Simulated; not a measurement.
# Cr_Ga in GaN (F-43m), charge 0

One charge state (0) of a substitutional impurity in GaN (F-43m), run in a cell of 54 host atoms with 1 Ga taken out and 1 Cr put in.

Method: plane-wave PAW DFT, r2SCAN; relaxation and single points of a defect supercell.

## (1) The structure

The cell holds 54 atoms: 26 Ga, 27 N and 1 Cr. Its edges and angles: a = 9.542 Å, b = 9.542 Å, c = 9.542 Å, α = 60.0°, β = 60.0°, γ = 60.0°. It derives from GaN (space group F-43m). Nearest the centre at fractional (0.333, 0.667, 0.667): Cr35 at 0.00 Å, N30 at 1.95 Å, N18 at 1.95 Å, N34 at 1.95 Å, N36 at 1.95 Å, Ga33 at 3.18 Å, Ga17 at 3.18 Å, Ga29 at 3.18 Å.

As a file:

```xyz
54
Lattice="0.0000 6.7473 6.7473 6.7473 0.0000 6.7473 6.7473 6.7473 0.0000" Properties=species:S:1:pos:R:3 pbc="T T T"
Ga    0.0000    0.0000    0.0000
N     1.1245    1.1245    1.1245
Ga    2.2491    2.2491    0.0000
N     3.3736    3.3736    1.1245
Ga    4.4982    4.4982    0.0000
N     5.6227    5.6227    1.1245
Ga    2.2491    0.0000    2.2491
N     3.3736    1.1245    3.3736
Ga    4.4982    2.2491    2.2491
N     5.6227    3.3736    3.3736
Ga    6.7473    4.4982    2.2491
N     7.8718    5.6227    3.3736
Ga    4.4982    0.0000    4.4982
N     5.6227    1.1245    5.6227
Ga    6.7473    2.2491    4.4982
N     7.8718    3.3736    5.6227
Ga    8.9964    4.4982    4.4982
N    10.1209    5.6227    5.6227
Ga    0.0000    2.2491    2.2491
N     1.1245    3.3736    3.3736
Ga    2.2491    4.4982    2.2491
N     3.3736    5.6227    3.3736
Ga    4.4982    6.7473    2.2491
N     5.6227    7.8718    3.3736
Ga    2.2491    2.2491    4.4982
N     3.3736    3.3736    5.6227
Ga    4.4982    4.4982    4.4982
N     5.6227    5.6227    5.6227
Ga    6.7473    6.7473    4.4982
N     7.8718    7.8718    5.6227
Ga    4.4982    2.2491    6.7473
N     5.6227    3.3736    7.8718
Ga    6.7473    4.4982    6.7473
N     7.8718    5.6227    7.8718
Cr    8.9964    6.7473    6.7473
N    10.1209    7.8718    7.8718
Ga    0.0000    4.4982    4.4982
N     1.1245    5.6227    5.6227
Ga    2.2491    6.7473    4.4982
N     3.3736    7.8718    5.6227
Ga    4.4982    8.9964    4.4982
N     5.6227   10.1209    5.6227
Ga    2.2491    4.4982    6.7473
N     3.3736    5.6227    7.8718
Ga    4.4982    6.7473    6.7473
N     5.6227    7.8718    7.8718
Ga    6.7473    8.9964    6.7473
N     7.8718   10.1209    7.8718
Ga    4.4982    4.4982    8.9964
N     5.6227    5.6227   10.1209
Ga    6.7473    6.7473    8.9964
N     7.8718    7.8718   10.1209
Ga    8.9964    8.9964    8.9964
N    10.1209   10.1209   10.1209
```

The host's dielectric constants go in as inputs: 6.00 for the electrons alone, 10.56 with the ions, computed on the host (DFPT, PBEsol, on the r2SCAN cell), and a cell off the functional's own equilibrium shifts the ionic part.

The cell's shortest repeat is 9.5 Å.

The total moment is held at 3 μB.

## (2) Relaxing the atoms, r2SCAN

Each atom starts 0.05 Å or so off its site in a random direction: a symmetric start keeps its symmetry, and would miss off-centre moves and Jahn–Teller distortions. Forces are taken on a 2×2×2 shifted mesh. The moment is locked at 3 μB to get this spin state; other moments, where tried, are runs of their own.

The input, q0_M3.relax/input.yaml:

```yaml
crystal:
  lattice:
    - [0.0, 6.74729083, 6.74729083]
    - [6.74729083, 0.0, 6.74729083]
    - [6.74729083, 6.74729083, 0.0]
  atoms:
    - { symbol: Ga, position: [0.0, 0.0, 0.0] }
    - { symbol: "N", position: [0.08333333, 0.08333333, 0.08333333] }
    - { symbol: Ga, position: [0.0, 0.0, 0.33333333] }
    - { symbol: "N", position: [0.08333333, 0.08333333, 0.41666667] }
    - { symbol: Ga, position: [0.0, 0.0, 0.66666667] }
    - { symbol: "N", position: [0.08333333, 0.08333333, 0.75] }
    - { symbol: Ga, position: [0.0, 0.33333333, 0.0] }
    - { symbol: "N", position: [0.08333333, 0.41666667, 0.08333333] }
    - { symbol: Ga, position: [0.0, 0.33333333, 0.33333333] }
    - { symbol: "N", position: [0.08333333, 0.41666667, 0.41666667] }
    - { symbol: Ga, position: [0.0, 0.33333333, 0.66666667] }
    - { symbol: "N", position: [0.08333333, 0.41666667, 0.75] }
    - { symbol: Ga, position: [0.0, 0.66666667, 0.0] }
    - { symbol: "N", position: [0.08333333, 0.75, 0.08333333] }
    - { symbol: Ga, position: [0.0, 0.66666667, 0.33333333] }
    - { symbol: "N", position: [0.08333333, 0.75, 0.41666667] }
    - { symbol: Ga, position: [0.0, 0.66666667, 0.66666667] }
    - { symbol: "N", position: [0.08333333, 0.75, 0.75] }
    - { symbol: Ga, position: [0.33333333, 0.0, 0.0] }
    - { symbol: "N", position: [0.41666667, 0.08333333, 0.08333333] }
    - { symbol: Ga, position: [0.33333333, 0.0, 0.33333333] }
    - { symbol: "N", position: [0.41666667, 0.08333333, 0.41666667] }
    - { symbol: Ga, position: [0.33333333, 0.0, 0.66666667] }
    - { symbol: "N", position: [0.41666667, 0.08333333, 0.75] }
    - { symbol: Ga, position: [0.33333333, 0.33333333, 0.0] }
    - { symbol: "N", position: [0.41666667, 0.41666667, 0.08333333] }
    - { symbol: Ga, position: [0.33333333, 0.33333333, 0.33333333] }
    - { symbol: "N", position: [0.41666667, 0.41666667, 0.41666667] }
    - { symbol: Ga, position: [0.33333333, 0.33333333, 0.66666667] }
    - { symbol: "N", position: [0.41666667, 0.41666667, 0.75] }
    - { symbol: Ga, position: [0.33333333, 0.66666667, 0.0] }
    - { symbol: "N", position: [0.41666667, 0.75, 0.08333333] }
    - { symbol: Ga, position: [0.33333333, 0.66666667, 0.33333333] }
    - { symbol: "N", position: [0.41666667, 0.75, 0.41666667] }
    - { symbol: Cr, position: [0.33333333, 0.66666667, 0.66666667], spin: 3.0 }
    - { symbol: "N", position: [0.41666667, 0.75, 0.75] }
    - { symbol: Ga, position: [0.66666667, 0.0, 0.0] }
    - { symbol: "N", position: [0.75, 0.08333333, 0.08333333] }
    - { symbol: Ga, position: [0.66666667, 0.0, 0.33333333] }
    - { symbol: "N", position: [0.75, 0.08333333, 0.41666667] }
    - { symbol: Ga, position: [0.66666667, 0.0, 0.66666667] }
    - { symbol: "N", position: [0.75, 0.08333333, 0.75] }
    - { symbol: Ga, position: [0.66666667, 0.33333333, 0.0] }
    - { symbol: "N", position: [0.75, 0.41666667, 0.08333333] }
    - { symbol: Ga, position: [0.66666667, 0.33333333, 0.33333333] }
    - { symbol: "N", position: [0.75, 0.41666667, 0.41666667] }
    - { symbol: Ga, position: [0.66666667, 0.33333333, 0.66666667] }
    - { symbol: "N", position: [0.75, 0.41666667, 0.75] }
    - { symbol: Ga, position: [0.66666667, 0.66666667, 0.0] }
    - { symbol: "N", position: [0.75, 0.75, 0.08333333] }
    - { symbol: Ga, position: [0.66666667, 0.66666667, 0.33333333] }
    - { symbol: "N", position: [0.75, 0.75, 0.41666667] }
    - { symbol: Ga, position: [0.66666667, 0.66666667, 0.66666667] }
    - { symbol: "N", position: [0.75, 0.75, 0.75] }
  host:
    repeats: [3, 3, 3]
    atoms:
      - { symbol: Ga, position: [0.0, 0.0, 0.0] }
      - { symbol: "N", position: [0.25, 0.25, 0.25] }
basis:
  ecutwfc: 500
  xc_grid: 2
hamiltonian:
  xc: r2scan
  pseudopotentials: { kind: paw, paw: { folder: soft_1 } }
kpoints:
  mp_grid: { grid: [2, 2, 2], shift: [0.5, 0.5, 0.5] }
magnetization:
  spin_polarized: true
  initial_magnetization: 3
  spin_locking: { lock_magnetization: hard }
scf:
  occupations: { method: fixed }
  max_iter: 100
output:
  forces: true
  charged_corrections:
    epsilon: 6.0
    static_epsilon: 10.56
    defect_position: [0.333333, 0.666667, 0.666667]
relax:
  f_tol: 0.02
  max_steps: 80
  random_displacement: { amplitude: 0.05, seed: 3148 }
checkpoint:
  write: "../q0_M3.relax.run"
  compress: false
  write_wavefunctions: true
  write_every: 100000
```

On the command line:

```sh
> dft run input.yaml --threads 4 --pin off --max-ram 15073MiB --backend cpu --events-out ev --progress --plain --runs-dir out
```

Numbers of over 12 decimals in the logs are rounded to 6 here.

Output:

```text
[... repeated set-up lines and file paths are left out, and long positions are rounded to six places ...]
Warning: This run holds its total moment fixed (magnetization.spin_locking.lock_magnetization: hard) and mixes its density by anderson or broyden (scf.mixing.algorithm, typed or taken by auto). [...]
Engine: dft, aarch64-unknown-linux-gnu
Pseudopotentials: kind: paw
Pseudopotential: Ga, paw, valence charge 13, recommended cutoff 500 eV (meta_gga), soft_1/Ga.paw
Pseudopotential: N, paw, valence charge 5, recommended cutoff 500 eV (meta_gga), soft_1/N.paw
Pseudopotential: Cr, paw, valence charge 14, recommended cutoff 500 eV (meta_gga), soft_1/Cr.paw
Functional definition: r2SCAN
  parameter k0 = 0.174
  parameter k1 = 0.065
  parameter a1 = 4.9479
  exchange = r2scan_x(k0 = k0, k1 = k1, a1 = a1)
  correlation = r2scan_c
Crystal: 54 atoms, lattice volume = 614.353 Å³
Basis set: ecut = 500 eV, 15593 PW (Γ), exchange–correlation on 144×144×144 points (8 copies of the dense FFT grid, shifted against one another)
Bands: 299, of which v1, the nominal top of the filled ones, is band 244 counted from 1 (243 counted from 0)
Symmetry: 1 space group operations
k-points: 4 of 8 (time reversal used)
Non-local potential: Ga, projectors of the file, l = 0: 2, l = 1: 2, l = 2: 3, l = 3: 1
Non-local potential: N, projectors of the file, l = 0: 2, l = 1: 2, l = 2: 1
Non-local potential: Cr, projectors of the file, l = 0: 3, l = 1: 2, l = 2: 3, l = 3: 1
PAW form: soft (Blöchl's): semilocal exchange-correlation on the pseudo side does not see the compensation charge
PAW frozen core: Ga, regenerated for the run's functional (the file was generated under x = pbe(κ = 0.804, μ = 0.219515), c = pbe(β = 0.066725))
PAW frozen core: N, regenerated for the run's functional (the file was generated under x = pbe(κ = 0.804, μ = 0.219515), c = pbe(β = 0.066725))
PAW frozen core: Cr, regenerated for the run's functional (the file was generated under x = pbe(κ = 0.804, μ = 0.219515), c = pbe(β = 0.066725))
PAW one-centre angular grid: Ga, 590 points (default); XC on 160 Gauss nodes
PAW one-centre angular grid: N, 302 points (default); XC on 160 Gauss nodes
PAW one-centre angular grid: Cr, 590 points (default); XC on 160 Gauss nodes
Initial density: superposition of atomic densities (chi_scale 0.1, normalization cell, long waves kept (reshape's long-wave potential 0.09 eV rms))
Starting moments: Σ|m| = 3 μB on 1 of 54 sites
Initial wavefunctions: pseudopotential atomic-orbital guess
Functional: x = r2scan, c = r2scan; τ floored in thin density (d = 2e-4 eV/Å³)
SCF iter   1: F=—  HF=-112364.183260 eV  |F-HF|=—  |Δ(HF+E_count)|=         —  Δρ=5.99e-2 (↑5.99e-2 ↓5.82e-2)  dr2=6.97e1  dr2_τ=2.01e0  dr2_m=4.53e-1  M=3.000 μB ∫|m|=3.227 μB  β_m=1.20  ethr=3.10e-3  ⟨swp⟩=4.8  Hψ=6346  notcnv=0  defer=395
preconditioner: auto → Resta (q_TF=auto, 2.625 Å⁻¹)  ε∞=4.5  [insulator: Δε(μ)=0.123 eV  Ē_g=17.426 eV  n_scr=168 (ndim 8)  ℏωp=32.8 eV  f_vac=0.000  ε∞_Penn≈4.5]
spin=Collinear: Resta preconditioning applied to the charge; magnetization (m = ρ↑ − ρ↓) channel mixes plain (no charge-response kernel on spin).
SCF iter   2: F=—  HF=-112353.653513 eV  |F-HF|=—  |Δ(HF+E_count)|=    1.05e1  Δρ=3.70e-2 (↑3.70e-2 ↓3.65e-2)  dr2=2.34e1  dr2_τ=1.19e-1  dr2_m=1.36e-1  M=3.000 μB ∫|m|=3.405 μB  β_m=1.20  ethr=3.10e-3  ⟨swp⟩=2.0  Hψ=4604  notcnv=0  defer=407  κ⁻¹=1.0e0(r=1)
SCF iter   3: F=—  HF=-112351.628101 eV  |F-HF|=—  |Δ(HF+E_count)|=    2.03e0  Δρ=1.98e-2 (↑1.98e-2 ↓1.98e-2)  dr2=5.35e0  dr2_τ=2.87e-2  dr2_m=1.36e-1  M=3.000 μB ∫|m|=3.465 μB  β_m=1.20  ethr=3.10e-3  ⟨swp⟩=2.1  Hψ=3540  notcnv=0  defer=418  κ⁻¹=1.7e-1(r=2)
SCF iter   4: F=—  HF=-112351.897367 eV  |F-HF|=—  |Δ(HF+E_count)|=   2.69e-1  Δρ=1.06e-2 (↑1.05e-2 ↓1.06e-2)  dr2=1.48e0  dr2_τ=1.47e-2  dr2_m=3.66e-3  M=3.000 μB ∫|m|=3.419 μB  β_m=1.20  ethr=1.10e-3  ⟨swp⟩=2.0  Hψ=3300  notcnv=0  defer=417  κ⁻¹=2.4e-2(r=3)
SCF iter   5: F=—  HF=-112351.905802 eV  |F-HF|=—  |Δ(HF+E_count)|=   8.44e-3  Δρ=4.77e-3 (↑4.74e-3 ↓4.77e-3)  dr2=3.52e-1  dr2_τ=3.95e-3  dr2_m=7.06e-4  M=3.000 μB ∫|m|=3.371 μB  β_m=1.20  ethr=3.03e-4  ⟨swp⟩=2.2  Hψ=2194  notcnv=0  defer=420  κ⁻¹=8.8e-3(r=4)
SCF iter   6: F=—  HF=-112351.939486 eV  |F-HF|=—  |Δ(HF+E_count)|=   3.37e-2  Δρ=1.96e-3 (↑1.96e-3 ↓1.93e-3)  dr2=4.03e-2  dr2_τ=3.35e-4  dr2_m=1.09e-4  M=3.000 μB ∫|m|=3.333 μB  β_m=1.20  ethr=7.22e-5  ⟨swp⟩=2.1  Hψ=4269  notcnv=0  defer=428  κ⁻¹=3.3e-4(r=5)
SCF iter   7: F=—  HF=-112351.967542 eV  |F-HF|=—  |Δ(HF+E_count)|=   2.81e-2  Δρ=1.24e-3 (↑1.24e-3 ↓1.22e-3)  dr2=1.53e-2  dr2_τ=1.11e-4  dr2_m=2.28e-4  M=3.000 μB ∫|m|=3.322 μB  β_m=1.20  ethr=8.27e-6  ⟨swp⟩=2.0  Hψ=3949  notcnv=0  defer=428  κ⁻¹=1.2e-4(r=6)
SCF iter   8: F=—  HF=-112351.977596 eV  |F-HF|=—  |Δ(HF+E_count)|=   1.01e-2  Δρ=2.99e-4 (↑2.99e-4 ↓2.52e-4)  dr2=1.02e-3  dr2_τ=1.13e-5  dr2_m=2.90e-5  M=3.000 μB ∫|m|=3.311 μB  β_m=1.20  ethr=3.15e-6  ⟨swp⟩=2.5  Hψ=3966  notcnv=0  defer=428  κ⁻¹=4.0e-5(r=7)
SCF iter   9: F=—  HF=-112351.977512 eV  |F-HF|=—  |Δ(HF+E_count)|=   8.43e-5  Δρ=1.70e-4 (↑1.70e-4 ↓1.60e-4)  dr2=2.89e-4  dr2_τ=4.11e-6  dr2_m=3.12e-6  M=3.000 μB ∫|m|=3.310 μB  β_m=1.20  ethr=2.08e-7  ⟨swp⟩=2.0  Hψ=3397  notcnv=0  defer=412  κ⁻¹=5.8e-6(r=8)
[...]
relax step   1: F+E_penalty+E_count = -112351.97826060 eV  Δ(F+E_penalty+E_count) = +0.000e0 eV  max|allowed force component| = 1.601e0 eV/Å  Δτ_max = 0.0000 Å  (14 SCF iters, dr2 threshold 1.00e-5 eV, accepted)
[...]
relax step   2: F+E_penalty+E_count = -112352.89300482 eV  Δ(F+E_penalty+E_count) = -9.147e-1 eV  max|allowed force component| = 9.118e-1 eV/Å  Δτ_max = 0.0499 Å  (7 SCF iters, dr2 threshold 1.00e-4 eV, accepted)
relax step   3: F+E_penalty+E_count = -112353.23576654 eV  Δ(F+E_penalty+E_count) = -3.428e-1 eV  max|allowed force component| = 1.552e-1 eV/Å  Δτ_max = 0.0403 Å  (8 SCF iters, dr2 threshold 5.20e-5 eV, accepted)
relax step   4: F+E_penalty+E_count = -112353.23946833 eV  Δ(F+E_penalty+E_count) = -3.702e-3 eV  max|allowed force component| = 1.870e-2 eV/Å  Δτ_max = 0.0124 Å  (7 SCF iters, dr2 threshold 1.51e-6 eV, accepted)
[...]
relax step   5: F+E_penalty+E_count = -112353.23946892 eV  Δ(F+E_penalty+E_count) = -5.879e-7 eV  max|allowed force component| = 1.880e-2 eV/Å  Δτ_max = 0.0000 Å  (4 SCF iters, accepted)
NSCF: frozen V_eff on 4 k-points
the band table was solved once a step of the walk had ended and its energy, with any forces and stress, was formed, with the checks that follow a solve (9299 applications of the Hamiltonian). They found nothing against the state; [...]
iter 1 solved again at ethr=1.00e-11 eV; its pass at ethr=3.10e-3 eV (dr2=4.88e-8 eV) is discarded
SCF iter   1: F=—  HF=-112353.239469 eV  |F-HF|=—  |Δ(HF+E_count)|=         —  Δρ=2.84e-6 (↑2.84e-6 ↓2.12e-6)  dr2=4.88e-8  dr2_τ=7.51e-10  dr2_m=1.17e-9  M=3.000 μB ∫|m|=3.292 μB  β_m=1.20  ethr=1.00e-11  ⟨swp⟩=1.1  Hψ=6641  notcnv=0
SCF iter   2: F=-112353.239469 eV  HF=-112353.239469 eV  |F-HF|=4.81e-8  |Δ(HF+E_count)|=   2.87e-8  Δρ=2.43e-6 (↑2.43e-6 ↓1.78e-6)  dr2=3.45e-8  dr2_τ=5.28e-10  dr2_m=7.26e-10  M=3.000 μB ∫|m|=3.292 μB  ethr=1.00e-11  ⟨swp⟩=3.0  Hψ=5366  notcnv=0
SCF 6 converged in 2 iterations: F = -112353.239469 eV  dr2 = 3.45e-8
NSCF: frozen V_eff on 4 k-points
the band table was solved once a step of the walk had ended and its energy, with any forces and stress, was formed, with the checks that follow a solve (7167 applications of the Hamiltonian). They found nothing against the state; [...]
SCF converged after 2 iterations
Stability not checked: this state was not tested for a lower state beside it, because the mixer in use, unlike msr1, does not test its closes by its own steps (another_mixer; see scf.mixing.algorithm and scf.lower_state_search)
Magnetization: 3.0000 μB (245.0000 up, 242.0000 down)
Absolute magnetization: 3.2928 μB (∫|ρ↑−ρ↓|, with the PAW one-centre terms)
Spin contamination: 0.0398 ħ² per cell (⟨S²⟩ above its minimum at these occupations)
Per-site moments (μB) at R_I (Å): [(2.703334336282982e-5, 0.802886), (0.00019561, 0.803170), (2.475043719374621e-5, 0.803071), [... 51 left out ...]
Free energy (F): -112353.239469 eV
Harris-Foulkes:  -112353.239469 eV  (|F-HF|=4.81e-8)
Internal energy: -112353.239469 eV  (E = F + TS)
E sigma→0 (E₀):  -112353.239469 eV
Fermi energy:    11.444682 (↑ 11.444682, ↓ 9.349991) eV
--- Per-component energies (eV) ---
  E_band       = -637.042928
  E_kinetic    = 6680.989222
  E_local      = -38408.024416  (includes V_loc(G=0)·N_el)
  E_nonlocal   = -1295.909884
  E_hartree    = 24059.178034
  E_xc         = -3181.383030
  E_vxc        = -3885.508751  (∫ρ·V_xc dr)
  E_paw        = -57038.019516  (= ΣΔE_a)
  E_vpaw       = -12061.313010  (= ΣTr[D̂ρ^β])
  E_aug_tail   = 0.000793  (compensation charges beyond the density's cutoff)
  E_vtau       = 214.367184  (kinetic-family band-sum trace: ∫τ·v_τ [+ j·A + Jᵃ·Aᵃ] dr)
  E_ewald      = -43152.020396
  E_core_change = -18.050275  (= ΣΔE_core)
  E_smearing   = -0.000000  (= −TS)
  E_closure    = 0.000000  (closes the sum)
  Σ components = -112353.239469   (vs F -112353.239469, Δ=0.00e0)
--- Forces (eV/Å), atoms counted from 1 ---
  atom   1  Ga    -0.00509321    -0.00470797    -0.00329081
  atom   2  N      0.00379584     0.00089860     0.00143466
  [... 14 atoms left out ...]
  atom  17  Ga    -0.00813960     0.00346847     0.00698212
  atom  18  N      0.00911078    -0.00686011    -0.01755349
  [... 6 atoms left out ...]
  atom  25  Ga    -0.00091804     0.00592626    -0.00380645
  [... 3 atoms left out ...]
  atom  29  Ga    -0.00393061    -0.00714981     0.00597410
  atom  30  N      0.01270118    -0.00286495    -0.01067680
  [... 2 atoms left out ...]
  atom  33  Ga    -0.00770446    -0.00264772    -0.01070066
  atom  34  N      0.00199508    -0.00659239     0.00775920
  atom  35  Cr    -0.01388370     0.01400399    -0.00123971
  atom  36  N     -0.01748511    -0.01634622    -0.00438647
  [... 10 atoms left out ...]
  atom  47  Ga    -0.00400427     0.00100407     0.01002013
  [... 7 atoms left out ...]
  max |Σ_I F_I| component: 1.39e-3 eV/Å
--- Band table (eV; the first three rows and the last of 8) ---
  k-point 0 ↑: bands = ["-64.9148", "-35.1672", "-35.1475", "-35.0674", [... 291 left out ...] "18.7674", "18.8022", "18.9706", "19.0702"]
  k-point 1 ↑: bands = ["-64.9148", "-35.1672", "-35.1475", "-35.0674", [... 291 left out ...] "18.5488", "18.6229", "18.6475", "19.2238"]
  [... further k-points left out ...]
--- Relaxed structure (5 steps of the walk, 5 accepted, 0 SCFs on fresh bases) ---
  F+E_penalty+E_count = -112353.23946892 eV   max|allowed force component| = 1.880e-2 eV/Å
  atoms:
    - { symbol: Ga, position: [-0.000129, 0.000727, -0.000413] }
    - { symbol: N, position: [0.083567, 0.083235, 0.083292] }
    [... 14 atoms left out ...]
    - { symbol: Ga, position: [0.000895, 0.666370, 0.666626] }
    - { symbol: N, position: [0.084643, 0.751199, 0.749377] }
    [... 6 atoms left out ...]
    - { symbol: Ga, position: [0.333660, 0.331339, 0.000282] }
    [... 3 atoms left out ...]
    - { symbol: Ga, position: [0.333425, 0.331047, 0.666461] }
    - { symbol: N, position: [0.418669, 0.408150, 0.751286] }
    [... 2 atoms left out ...]
    - { symbol: Ga, position: [0.333413, 0.666217, 0.334132] }
    - { symbol: N, position: [0.416263, 0.750754, 0.417892] }
    - { symbol: Cr, position: [0.335205, 0.663300, 0.668572] }
    - { symbol: N, position: [0.415088, 0.754634, 0.748648] }
    [... 10 atoms left out ...]
    - { symbol: Ga, position: [0.667433, 0.331221, 0.666636] }
    [... 7 atoms left out ...]
```

It took 12 min on 4 threads of Arm Neoverse V1, shared host; peak memory 6.2 GiB.

Relaxation path:

```
step  energy less that of the first step (eV)  largest force component (eV/Å)
   1                                   0.0000                          1.6005
   2                                  -0.9147                          0.9118
   3                                  -1.2575                          0.1552
   4                                  -1.2612                          0.0187
   5                                  -1.2612                          0.0188
```

The atoms that moved most (Å, from the sites as typed, ahead of the random displacement):

```
atom      dx      dy      dz  length
 N30  -0.047   0.022  -0.044   0.068
 N36   0.024  -0.020   0.021   0.037
Cr35  -0.009   0.025  -0.010   0.029
Ga29  -0.015  -0.001  -0.015   0.021
 N18   0.005   0.004   0.017   0.018
Ga23   0.008  -0.013   0.007   0.017
Ga47  -0.013   0.005  -0.009   0.017
 N34   0.015   0.005   0.002   0.016
```

The largest force component ends at 0.0188 eV/Å, within the tolerance of 0.02 eV/Å. The energy fell by 1.26 eV, counted from the randomly displaced start.

Neighbours of Cr35 at the end:

```
atom  distance (Å)
 N18         1.952
 N34         1.953
 N36         1.959
 N30         1.988
Ga25         3.166
Ga53         3.169
Ga31         3.169
Ga47         3.169
Ga13         3.181
Ga51         3.182
Ga17         3.185
Ga33         3.186
Ga29         3.189
Ga21         3.201
 Ga5         3.201
Ga23         3.205
```

(Part 1 of 2 ends here.)

[Logs are printed without paths, hosts, clocks, repeated set-up lines and the standing remarks that a program may print on its own settings, such as how far it seeks lower states.]

[Hosts, paths, dates, database ids (printed as entryN), source tags and the programs' standing remarks are cut or masked in the printed files.]

[A defect's name tells the site on which it was built; relaxed atoms can leave that site.]

[For some hosts the program warned that the k-mesh of the response run may be too coarse for force constants and the static dielectric constant; such warnings are not shown here.]
